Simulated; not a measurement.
# FeP: parallel and opposed starts

Wanted: the moments of FeP and the energy of each order that was tried.

Program: an electronic-structure code. Level of theory: LDA; plane-wave spin-polarised DFT, collinear, default PAW files, self-consistent single point. Results are calculated unless marked as measured.

**What experiment says.**

For FeP, MnP-type orthorhombic, helimagnetic (earlier literature work), “Anisotropic hyperfine interactions in FeP studied by 57Fe Mossbauer spectroscopy and 31P NMR” (2015, arxiv:1509.06953) quotes earlier work: moment (Fe2 moment in the two-site helical model) 0.46 μB [literature value from one of two magnetic models that the neutron data could not …].

This is a report of a sequence of runs, with most program output left out.

**1. Set-up**

Symmetry: Pnma, No. 62, orthorhombic system. Conventional cell: a = 5.187 Å, b = 3.093 Å, c = 5.793 Å, α = 90.00°, β = 90.00°, γ = 90.00°. Nearest to Fe lie 6 P at 2.26 to 2.35 Å. P has 6 Fe at 2.26 to 2.35 Å nearest. Farther neighbours are not listed.

Structure file:

```cif
data_structure
_symmetry_space_group_name_H-M 'Pnma'
_symmetry_Int_Tables_number 62
_cell_length_a 5.1870
_cell_length_b 3.0930
_cell_length_c 5.7930
_cell_angle_alpha 90.000
_cell_angle_beta 90.000
_cell_angle_gamma 90.000
_cell_volume 92.94
loop_
_atom_site_label
_atom_site_type_symbol
_atom_site_symmetry_multiplicity
_atom_site_Wyckoff_symbol
_atom_site_fract_x
_atom_site_fract_y
_atom_site_fract_z
_atom_site_occupancy
Fe1 Fe 4 c 0.99500 0.75000 0.20000 1
P1 P 4 c 0.81000 0.75000 0.57000 1
```

**2. Order 1, typed as ferro ++++**

The first start has every moment pointing the same way.

The input, input.yaml:

```yaml
crystal:
  lattice:
    - [5.187, 0.0, 0.0]
    - [0.0, 3.093, 0.0]
    - [0.0, 0.0, 5.793]
  atoms:
    - { symbol: Fe, position: [0.995, 0.75, 0.2], spin: 2.8 }
    - { symbol: Fe, position: [0.005, 0.25, 0.8], spin: 2.8 }
    - { symbol: Fe, position: [0.505, 0.25, 0.7], spin: 2.8 }
    - { symbol: Fe, position: [0.495, 0.75, 0.3], spin: 2.8 }
    - { symbol: P, position: [0.81, 0.75, 0.57] }
    - { symbol: P, position: [0.19, 0.25, 0.43] }
    - { symbol: P, position: [0.69, 0.25, 0.07] }
    - { symbol: P, position: [0.31, 0.75, 0.93] }
magnetization:
  spin_polarized: true
kpoints:
  mp_grid: { grid: [10, 14, 8] }
hamiltonian:
  xc: lda
scf:
  occupations: { method: fermi_dirac, width: 0.05 }
  lower_state_search: "off"
checkpoint:
  write: ground.run
  compress: false
  write_wavefunctions: false
  write_every: 100000
```

On the command line:

```bash
$ dft run input.yaml --threads 4 --pin off --max-ram 8192MiB --backend cpu --events-out ev --progress --plain --runs-dir out
```

Run time: 65 s. Hardware: 4 threads of Arm Neoverse V2, shared host; peak memory 1.7 GiB.

Site moment by atom:

```csv
atom,site moment (μB)
Fe1,0.383
Fe2,0.383
Fe3,0.383
Fe4,0.383
P5,-0.018
P6,-0.018
P7,-0.018
P8,-0.018
```

The run ends ferromagnetic, with moments up to 0.383 μB.

**3. Run 2 (antiferro +−+−)**

Opposed moments come next; the k mesh has the same density, so that energies compare.

input.yaml, the sections that differ from step 2:

```yaml
crystal:
  lattice:
    - [5.187, 0.0, 0.0]
    - [0.0, 3.093, 0.0]
    - [0.0, 0.0, 5.793]
  atoms:
    - { symbol: Fe, position: [0.995, 0.75, 0.2], spin: 2.8 }
    - { symbol: Fe, position: [0.005, 0.25, 0.8], spin: -2.8 }
    - { symbol: Fe, position: [0.505, 0.25, 0.7], spin: 2.8 }
    - { symbol: Fe, position: [0.495, 0.75, 0.3], spin: -2.8 }
    - { symbol: P, position: [0.81, 0.75, 0.57] }
    - { symbol: P, position: [0.19, 0.25, 0.43] }
    - { symbol: P, position: [0.69, 0.25, 0.07] }
    - { symbol: P, position: [0.31, 0.75, 0.93] }
# magnetization, kpoints, hamiltonian, scf, checkpoint: as in step 2
```

It took 1.8 min on 4 threads; peak memory 1.8 GiB.

Site moment by atom:

```csv
atom,site moment (μB)
Fe1,0.582
Fe2,-0.582
Fe3,0.582
Fe4,-0.582
P5,0.000
P6,0.000
P7,0.000
P8,0.000
```

The run ends antiferromagnetic, with moments up to 0.582 μB, 4.93 meV an atom below the first run in free energy.

**4. Start 3: antiferro +−−+**

The density is converged from the given moments; the state reached depends on that start.

input.yaml: that of step 3 with these lines changed.

```diff
@@ -8,4 +8,4 @@
     - { symbol: Fe, position: [0.005, 0.25, 0.8], spin: -2.8 }
-    - { symbol: Fe, position: [0.505, 0.25, 0.7], spin: 2.8 }
-    - { symbol: Fe, position: [0.495, 0.75, 0.3], spin: -2.8 }
+    - { symbol: Fe, position: [0.505, 0.25, 0.7], spin: -2.8 }
+    - { symbol: Fe, position: [0.495, 0.75, 0.3], spin: 2.8 }
     - { symbol: P, position: [0.81, 0.75, 0.57] }
```

Run time: 2.1 min. Hardware: 4 threads; peak memory 1.8 GiB.

Site moment by atom:

```csv
atom,site moment (μB)
Fe1,0.516
Fe2,-0.516
Fe3,-0.516
Fe4,0.516
P5,0.001
P6,-0.001
P7,-0.001
P8,0.001
```

The run ends antiferromagnetic, with moments up to 0.516 μB, 4.54 meV an atom below the first run in free energy.

**5. Run 4 (antiferro q=(0,0,1/2) +−−++−+−)**

Wavevectors q are in fractions of the reciprocal vectors of the first cell as typed.

This order needs a doubled cell of 16 atoms.

The input, input.yaml:

```yaml
crystal:
  lattice:
    - [5.187, 0.0, 0.0]
    - [0.0, 3.093, 0.0]
    - [0.0, 0.0, 11.586]
  atoms:
    - { symbol: Fe, position: [0.995, 0.75, 0.1], spin: 2.8 }
    - { symbol: Fe, position: [0.995, 0.75, 0.6], spin: -2.8 }
    - { symbol: Fe, position: [0.005, 0.25, 0.4], spin: -2.8 }
    - { symbol: Fe, position: [0.005, 0.25, 0.9], spin: 2.8 }
    - { symbol: Fe, position: [0.505, 0.25, 0.35], spin: 2.8 }
    - { symbol: Fe, position: [0.505, 0.25, 0.85], spin: -2.8 }
    - { symbol: Fe, position: [0.495, 0.75, 0.15], spin: 2.8 }
    - { symbol: Fe, position: [0.495, 0.75, 0.65], spin: -2.8 }
    - { symbol: P, position: [0.81, 0.75, 0.285] }
    - { symbol: P, position: [0.81, 0.75, 0.785] }
    - { symbol: P, position: [0.19, 0.25, 0.215] }
    - { symbol: P, position: [0.19, 0.25, 0.715] }
    - { symbol: P, position: [0.69, 0.25, 0.035] }
    - { symbol: P, position: [0.69, 0.25, 0.535] }
    - { symbol: P, position: [0.31, 0.75, 0.465] }
    - { symbol: P, position: [0.31, 0.75, 0.965] }
magnetization:
  spin_polarized: true
kpoints:
  mp_grid: { grid: [10, 14, 4] }
hamiltonian:
  xc: lda
scf:
  occupations: { method: fermi_dirac, width: 0.05 }
  lower_state_search: "off"
checkpoint:
  write: ground.run
  compress: false
  write_wavefunctions: false
  write_every: 100000
```

Run time: 2.6 min. Hardware: 4 threads; peak memory 3.2 GiB; 10 min of CPU time.

The run ends antiferromagnetic, with moments up to 0.579 μB, 4.10 meV an atom below the first run in free energy.

**6. Order 5, typed as antiferro q=(0,0,1/2) +−+−+−−+**

The cell is doubled to 16 atoms to hold this order.

input.yaml, the sections that differ from step 5:

```yaml
crystal:
  lattice:
    - [5.187, 0.0, 0.0]
    - [0.0, 3.093, 0.0]
    - [0.0, 0.0, 11.586]
  atoms:
    - { symbol: Fe, position: [0.995, 0.75, 0.1], spin: 2.8 }
    - { symbol: Fe, position: [0.995, 0.75, 0.6], spin: -2.8 }
    - { symbol: Fe, position: [0.005, 0.25, 0.4], spin: 2.8 }
    - { symbol: Fe, position: [0.005, 0.25, 0.9], spin: -2.8 }
    - { symbol: Fe, position: [0.505, 0.25, 0.35], spin: 2.8 }
    - { symbol: Fe, position: [0.505, 0.25, 0.85], spin: -2.8 }
    - { symbol: Fe, position: [0.495, 0.75, 0.15], spin: -2.8 }
    - { symbol: Fe, position: [0.495, 0.75, 0.65], spin: 2.8 }
    - { symbol: P, position: [0.81, 0.75, 0.285] }
    - { symbol: P, position: [0.81, 0.75, 0.785] }
    - { symbol: P, position: [0.19, 0.25, 0.215] }
    - { symbol: P, position: [0.19, 0.25, 0.715] }
    - { symbol: P, position: [0.69, 0.25, 0.035] }
    - { symbol: P, position: [0.69, 0.25, 0.535] }
    - { symbol: P, position: [0.31, 0.75, 0.465] }
    - { symbol: P, position: [0.31, 0.75, 0.965] }
# magnetization, kpoints, hamiltonian, scf, checkpoint: as in step 5
```

Wall time 2.9 min (4 threads); peak memory 3.2 GiB; 11 min of CPU time.

The run ends antiferromagnetic, with moments up to 0.524 μB, 1.99 meV an atom below the first run in free energy.

**7. Order 6, typed as antiferro ++−−**

input.yaml, the sections that differ from step 6:

```yaml
crystal:
  lattice:
    - [5.187, 0.0, 0.0]
    - [0.0, 3.093, 0.0]
    - [0.0, 0.0, 5.793]
  atoms:
    - { symbol: Fe, position: [0.995, 0.75, 0.2], spin: 2.8 }
    - { symbol: Fe, position: [0.005, 0.25, 0.8], spin: 2.8 }
    - { symbol: Fe, position: [0.505, 0.25, 0.7], spin: -2.8 }
    - { symbol: Fe, position: [0.495, 0.75, 0.3], spin: -2.8 }
    - { symbol: P, position: [0.81, 0.75, 0.57] }
    - { symbol: P, position: [0.19, 0.25, 0.43] }
    - { symbol: P, position: [0.69, 0.25, 0.07] }
    - { symbol: P, position: [0.31, 0.75, 0.93] }
kpoints:
  mp_grid: { grid: [10, 14, 8] }
# magnetization, hamiltonian, scf, checkpoint: as in step 6
```

Wall time 94 s (4 threads); peak memory 2.2 GiB.

The run ends antiferromagnetic, with moments up to 0.524 μB, 3.45 meV an atom below the first run in free energy.

**8. Energies of the orders**

Lowest of the starts tried; no proof of the ground state. Ranking, by row:

```csv
typed order,final state,order kept,energy over the lowest (meV an atom),energy (meV a magnetic atom),largest moment (μB),net moment (μB a cell),atoms
antiferro +-+-,antiferromagnetic,yes,0,0,0.582,0,8
antiferro +--+,antiferromagnetic,yes,0.394,0.787,0.516,0,8
"antiferro q=(0,0,1/2) +--++-+-",antiferromagnetic,yes,0.828,1.655,0.579,0,16
antiferro ++--,antiferromagnetic,yes,1.478,2.955,0.524,0,8
"antiferro q=(0,0,1/2) +-+-+--+",antiferromagnetic,yes,2.937,5.873,0.524,0,16
ferro ++++,ferromagnetic,yes,4.929,9.858,0.383,1.457,8
```

**9. What came out**

| Item | Value |
| --- | --- |
| lowest state found | antiferromagnetic (typed antiferro +−+−) |
| largest site moment in that state | 0.582 μB |
| net moment a cell in that state | 0 μB |
| next state | antiferromagnetic, 0.787 meV a magnetic atom higher |

In words: Of the runs that finished, the antiferromagnetic state from the start «antiferro +−+−» lies lowest, with moments up to 0.582 μB, 0.79 meV a magnetic atom below the next, another antiferromagnetic state. The two lowest states lie so close that the mesh, the functional or spin–orbit coupling could swap them. These are free energies at a smearing of 0.05 eV; extrapolated to zero width the step to the next state is 0.638 meV a magnetic atom.

To bear in mind: Only free energies at a smearing of 0.05 eV are compared; with states at the Fermi level the differences shift at zero width. Only 6 distinct collinear end states were compared; further patterns, canted and longer-period orders are not in the ranking. Computed site moments are spin alone, inside a sphere; measured ones hold the orbital part as well. The cell is a database entry; whether it is the phase that this substance takes at low temperature was not checked, so the results belong to this structure alone. The program's own search for lower states was off in the run that this rests on.

Calculation against experiment:

| quantity | measured | LDA |
| --- | --- | --- |
| moment (Fe) (μB) | 0.46 | 0.58 (+26.5 %) |

Measured values from arxiv:1509.06953 (2015).

**Verdict.** The moment is off by +26.5 %. No cell relaxation is part of this session.

[Logs and program files are shortened in this print: banners, set-up blocks, solver, clock and traceback lines can be left out without a mark of their own.]

[Logs are printed without paths, hosts, clocks, repeated set-up lines and the standing remarks that a program may print on its own settings, such as how far it seeks lower states.]

[Hosts, paths, dates, database ids (printed as entryN), source tags and the programs' standing remarks are cut or masked in the printed files.]

[Where a cell is said to come from a database of computed structures, the database is the Materials Project.]
